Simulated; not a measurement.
# LiF (Fm-3m): Na_Li, q = 0, part 2 of 2

Aim: the structure, spin and electronic states of Na_Li in LiF (Fm-3m) with charge 0. The model is a cell of 54 host atoms with 1 Li taken out and 1 Na put in.

Plane-wave PAW DFT, PBEsol; relaxation and single points of a defect supercell.

So far: Set-up; Relaxing the atoms, PBEsol.

### Step 3. Single point

Level of this step: plane-wave PAW DFT, PBEsol; single point of a neutral defect supercell on the structure relaxed with PBEsol; PAW set soft_1.

The relaxed structure is kept and the sampling changed to a 2×2×2 shifted mesh. This run also reports how far each state near the gap is spread.

The sampling is now a 2×2×2 shifted mesh.

File q0.point/input.yaml:

```yaml
crystal:
  checkpoint: "../q0.relax.run"
  host: checkpoint
basis:
  ecutwfc: 420
  xc_grid: 2
hamiltonian:
  xc: pbesol
  pseudopotentials: { kind: paw, paw: { folder: soft_1 }, xc_functional: pbe }
kpoints:
  mp_grid: { grid: [2, 2, 2], shift: [0.5, 0.5, 0.5] }
scf:
  occupations: { method: fermi_dirac, width: 0.01 }
  max_iter: 60
output:
  forces: true
  eigenvalues: true
  charged_corrections:
    epsilon: 2.09
    static_epsilon: 9.46
    defect_position: [0.666667, 0.666667, 0.333333]
  eigenstates: { localisation: true }
  populations: true
  band_densities: [{ bands: [v1, v1] }, { bands: [c1, c1] }]
  write_density: true
  write_potential: true
  volumetric_format: npy
checkpoint:
  read: "../q0.relax.run"
  write: "../q0.point.run"
  compress: false
  write_wavefunctions: false
  write_every: 100000
```

Launch:

```sh
$ dft run input.yaml --threads 4 --pin off --max-ram 7536MiB --backend cpu --events-out ev --progress --plain --runs-dir out
```

Numbers of over 12 decimals in the logs are rounded to 6 here.

Output:

```text
[...]
crystal.checkpoint: the structure is that of <dir>, a `relax` run, at its step 5: its result, under pbesol at a charge of 0 e; 54 atoms read, 0 with a starting moment; crystal.structure_sha256 for this input is
[...]
Crystal: 54 atoms, lattice volume = 434.138 Å³
Basis set: ecut = 420 eV, 8441 PW (Γ), exchange–correlation on 120×120×120 points (8 copies of the dense FFT grid, shifted against one another)
Bands: 192, of which v1, the nominal top of the filled ones, is band 138 counted from 1 (137 counted from 0)
Symmetry: 1 space group operations
[...]
k-points: 4 of 8 (time reversal used)
[...]
iter 1 solved again at ethr=8.24e-7 eV; its pass at ethr=3.10e-3 eV (dr2=2.27e-3 eV) is discarded
[...]
SCF iter   5: F=-28448.975029 eV  HF=-28448.975030 eV  |F-HF|=4.73e-8  |Δ(HF+E_count)|=   5.61e-7  Δρ=5.09e-6  dr2=5.85e-8  ethr=3.62e-11  ⟨swp⟩=23.8  Hψ=6138  notcnv=0
SCF 1 converged in 5 iterations: F = -28448.975029 eV  dr2 = 5.85e-8
[...]
SCF converged after 5 iterations
Free energy (F): -28448.975029 eV
[...]
Internal energy: -28448.975029 eV  (E = F + TS)
E sigma→0 (E₀):  -28448.975029 eV
Fermi energy:    5.764972 eV
[...]
--- Forces (eV/Å), atoms counted from 1 ---
  atom   1  Li     0.00033586     0.00019851     0.00029458
  atom   2  F     -0.00217959    -0.00258396    -0.00003781
  [... 25 atoms left out ...]
  atom  28  F      0.00095584     0.00065994     0.00247273
  [... 3 atoms left out ...]
  atom  32  F      0.00093748     0.00249947     0.00026155
  atom  33  Li     0.00026855    -0.00015596     0.00001855
  atom  34  F     -0.00280025    -0.00045956    -0.00106283
  [... 9 atoms left out ...]
  atom  44  F      0.00200407     0.00096913     0.00088218
  atom  45  Li    -0.00053154    -0.00000416    -0.00015602
  atom  46  F     -0.00090182    -0.00238501    -0.00011191
  [... 2 atoms left out ...]
  atom  49  Li    -0.00010167    -0.00045675    -0.00024538
  atom  50  F     -0.00105604    -0.00005932    -0.00237833
  atom  51  Na    -0.00085612    -0.00062311     0.00048917
  [... 3 atoms left out ...]
  max |Σ_I F_I| component: 1.62e-6 eV/Å
--- Band table (eV) ---
[...]
[... further k-points left out ...]
--- Löwdin populations: 54 sites ---
  site symbol       q [e]
     0     Li      2.2210
     1      F      7.7208
  [... 25 atoms left out ...]
    27      F      7.7238
  [... 3 atoms left out ...]
    31      F      7.7238
    32     Li      2.2196
    33      F      7.7238
  [... 9 atoms left out ...]
    43      F      7.7238
    44     Li      2.2196
    45      F      7.7238
  [... 2 atoms left out ...]
    48     Li      2.2196
    49      F      7.7238
    50     Na      8.2203
  [... 3 atoms left out ...]
  spilling = 0.005748 (of n_electrons = 276.000000)
--- Band densities, each state counted as filled ---
  window                                       electrons  max residual (eV)  cut levels
  bands: [v1, v1]                               2.000000             1.7e-9           1
  bands: [c1, c1]                               2.000000             4.7e-4           0
```

It took 28 s on 4 threads of Arm Neoverse V1, shared host; peak memory 1.8 GiB.

The column dr2 measures how far the density is from self-consistency, as an energy; F and HF (Harris–Foulkes) agree once it is small.

Under PBEsol at a 2×2×2 shifted mesh the largest force component on this structure is 0.00 eV/Å.

From eigenstates.tsv, first k-point; energies on the run's zero. The participation number counts the atoms that a state is spread over, of 54; bands count from 0.

```tsv
spin	band	energy (eV)	occupation	participation	largest share on	share
both	132	0.974	2.00	25.0	F20	0.07
both	133	1.001	2.00	24.3	F14	0.05
both	134	1.032	2.00	28.3	F12	0.05
both	135	1.032	2.00	28.3	F24	0.05
both	136	1.141	2.00	27.8	F18	0.05
both	137	1.141	2.00	27.8	F32	0.05
both	138	10.380	0.00	51.3	Na51	0.04
both	139	11.425	0.00	48.9	F6	0.04
both	140	11.789	0.00	48.8	F6	0.03
both	141	11.930	0.00	50.3	F52	0.03
both	142	12.051	0.00	47.3	F16	0.03
```

Under PBEsol at the first k-point of a 2×2×2 shifted mesh, the highest filled state is spread over 28 of 54 atoms, and the lowest empty one, 9.24 eV above it, is spread over 51 of 54 atoms.

Löwdin populations of the atoms near the centre, and their excess over far atoms of the same element, which can also hold differences between inequivalent host sites (the log counts sites from 0):

```tsv
atom	distance from the centre (Å)	electrons	excess
Na51	0.00	8.220	-
F28	2.12	7.724	0.003
F44	2.12	7.724	0.003
F32	2.12	7.724	0.003
F46	2.12	7.724	0.003
F34	2.12	7.724	0.003
F50	2.12	7.724	0.003
Li45	2.86	2.220	-0.001
```

Smooth density of the highest filled band in the ac plane at fractional y = 0.667, through the centre, with atoms of Li and Na within 0.45 Å of it.

Ten steps, logarithmic in the rise over the least value, from '_' (0.01 × 1e-3 Å⁻³) to '@' (1.03 × 1e-3 Å⁻³), each cell a mean:
```
==****######++..==**++**####++__==++++**####++..
++****##%%@@%%++==++**##%%@@%%++++++++##%%@@%%**
**##****%%@@@@##++******%%@@@@**++******%%@@@@##
**%%%%****%%%%##**%%%%****##%%**++####++**%%@@##
**%%@@%%++**####**%%@@@@****##**++%%@@%%****##**
++##@@@@%%******++##@@@@%%**++++++##@@@@%%****++
--++##%%%%##****::++##%%##**++++==++##%%%%****++
----++******++======++****++++====--++******++++
++++++**####**::****++**####**::++**++**####**..
++****##@@@@%%++++**++##@@@@%%**==****##@@@@%%**
++******%%@@@@##++**++**##@@@@##++******%%@@@@##
**%%%%****%%%%##**%%%%++**##%%##**%%%%##**%%@@##
**%%@@%%++**##****%%@@%%++++****++%%@@@@##**##**
++##@@@@##**++++++%%@@@@##++==++==##@@@@%%****++
::++##%%##****++--**##%%##++**%%**++##%%%%##****
====++++++++++==----++++++++++@@@@**==++++++==++
==++++****##**::++**++**##**++**%%%%++**####**--
==++++**%%@@%%++==****##@@@@##++++**==**%%@@%%**
++******##@@@@##++****##%%@@@@**++++++++##@@@@##
**##%%****%%%%##**%%%%****%%@@##++####++**##%%##
**%%@@@@****##****%%@@@@****##****%%@@%%++**##**
++##@@@@%%****++++%%@@@@%%****++++##@@@@%%**++++
==++%%%%%%**++**==**%%%%%%******==**%%%%%%******
==::++****++====----++****++==++----++****++++**
```
Columns run along a (8.5 Å), rows up along c (8.5 Å). Atoms in or near the plane, at fractional coordinates: Li at (0.00, 0.00), Li at (0.00, 0.33), Li at (0.00, 0.67), Li at (0.33, 0.00), Li at (0.33, 0.33), Li at (0.33, 0.67), Li at (0.67, 0.00), Na at (0.67, 0.33), Li at (0.67, 0.67).

Smooth density of the lowest empty band in the ac plane at fractional y = 0.667, through the centre, with atoms of Li and Na within 0.45 Å of it.

Ten steps, logarithmic in the rise over the least value, from '0' (0.19 × 1e-2 Å⁻³) to '9' (3.96 × 1e-2 Å⁻³), each cell a mean:
```
650333225324442464355542
110233321134433121244443
322333333344433322344444
333333333444443333344444
333333233444443333344444
233332002444441013334432
223332153355541541344413
622333166355553673244425
532343335456666453244432
113444444566666654554443
444444456677777776665444
444444456677777777666544
443444456667776677766654
333333235667764457776653
313332143677763765777643
741332266467764996577755
650333146467775797477764
311333321356777544467766
544443344456677765677766
554444444456667777777766
554444444445666777777776
544444323444555667667765
334443132344443456666654
632343156134440664566645
```
Columns run along a (8.5 Å), rows up along c (8.5 Å). Atoms in or near the plane, at fractional coordinates: Li at (0.00, 0.00), Li at (0.00, 0.33), Li at (0.00, 0.67), Li at (0.33, 0.00), Li at (0.33, 0.33), Li at (0.33, 0.67), Li at (0.67, 0.00), Na at (0.67, 0.33), Li at (0.67, 0.67).

Electrostatic potential energy in the ac plane at fractional y = 0.667, through the centre, with atoms of Li and Na within 0.45 Å of it. With pseudopotentials it is smooth inside the atoms' cores, unlike the true potential.

Values in eV, 13 rows by 16 columns, each cell a mean:
```
-21  -8   6   7   0 -17 -14   4   7   4 -14 -19   0   7   6  -5
  4   4   6   8   7   5   4   6   8   8   6   3   5   7   8   7
  6   8   7   6   4   5   7   8   7   5   4   7   8   7   6   4
-12   4   7   4 -14 -18   0   7   6  -6 -21  -7   6   7   0 -18
-27  -7   6   6  -6 -26 -14   5   7   1 -20 -22   0   7   5 -14
 -1   1   6   8   7   2   0   5   7   7   4  -1   3   7   8   5
  7   7   7   7   7   7   7   7   6   5   6   7   7   7   7   7
 -3   6   7   4  -7  -6   5   7   5 -10 -19  -4   6   7   2  -9
-28  -5   6   5 -13 -30 -11   5   6 -11 -33 -30  -2   7   3 -19
-10  -4   6   8   4  -8  -7   4   7   5 -10 -21  -4   6   7   2
  7   6   7   8   7   7   6   7   8   7   6   5   6   7   7   7
  4   7   8   5   0   1   7   8   7   2   0   5   7   7   4   0
-21   0   7   5 -14 -26  -6   6   6  -6 -26 -13   5   7   1 -21
```
Columns run along a (8.5 Å; values clipped at the 3rd and 97th percentile), rows up along c (8.5 Å). Atoms in or near the plane, at fractional coordinates: Li at (0.00, 0.00), Li at (0.00, 0.33), Li at (0.00, 0.67), Li at (0.33, 0.00), Li at (0.33, 0.33), Li at (0.33, 0.67), Li at (0.67, 0.00), Na at (0.67, 0.33), Li at (0.67, 0.67).

From the caveats of place-levels on the PBEsol run of this state at a 2×2×2 shifted mesh, each cut to its opening words:

- charge 0: its alignment with the host at atomic sites is doubtful: the cell is too small to show whether the defect's potential has decayed: take a larger one

### Step 4. Outcome

```
charge                                                                 : 0
total moment                                                           : none, the run has no spin polarisation
energy gained in the first finished relaxation of this state as set up : 0.62 eV, from the randomly displaced start
largest displacement from the ideal sites                              : 0.12 Å
neighbours of Na51                                                     : F 2.12, F 2.12, F 2.12, F 2.12, F 2.12, F 2.12 Å
move of Na51 off its site                                              : 0.00 Å
highest filled state at the first k-point                              : spread over 28 of 54 atoms
lowest empty state at the first k-point                                : 9.24 eV above it, spread over 51 of 54 atoms
```

What this shows: At charge 0 the cell relaxes by 0.62 eV from its start (a figure that depends in part on that start) in its first finished relaxation; after the last one (PBEsol) atoms stand up to 0.12 Å from the ideal sites; at the first k-point the highest filled state is spread over 28 of 54 atoms and the lowest empty one lies 9.24 eV above it. place-levels (PBEsol) holds charge 0 at 0 μB, and puts (+1/0) at 0.00 eV (with band filling) and (0/−1) at 9.13 eV (with band filling) above the valence top, with a gap of 9.06 eV. The energy fell by 0.619 eV from the randomly displaced start; against the sites as typed, F34 ends farthest off, by 0.12 Å, once the mean shift is taken out. Limits: the images are only 8.5 Å apart; PBEsol makes the gap too small and tends to spread out bound carriers.

[Logs are printed without paths, hosts, clocks, repeated set-up lines and the standing remarks that a program may print on its own settings, such as how far it seeks lower states.]

[Hosts, paths, dates, database ids (printed as entryN), source tags and the programs' standing remarks are cut or masked in the printed files.]

[A defect's name tells the site on which it was built; relaxed atoms can leave that site.]

[For some hosts the program warned that the k-mesh of the response run may be too coarse for force constants and the static dielectric constant; such warnings are not shown here.]
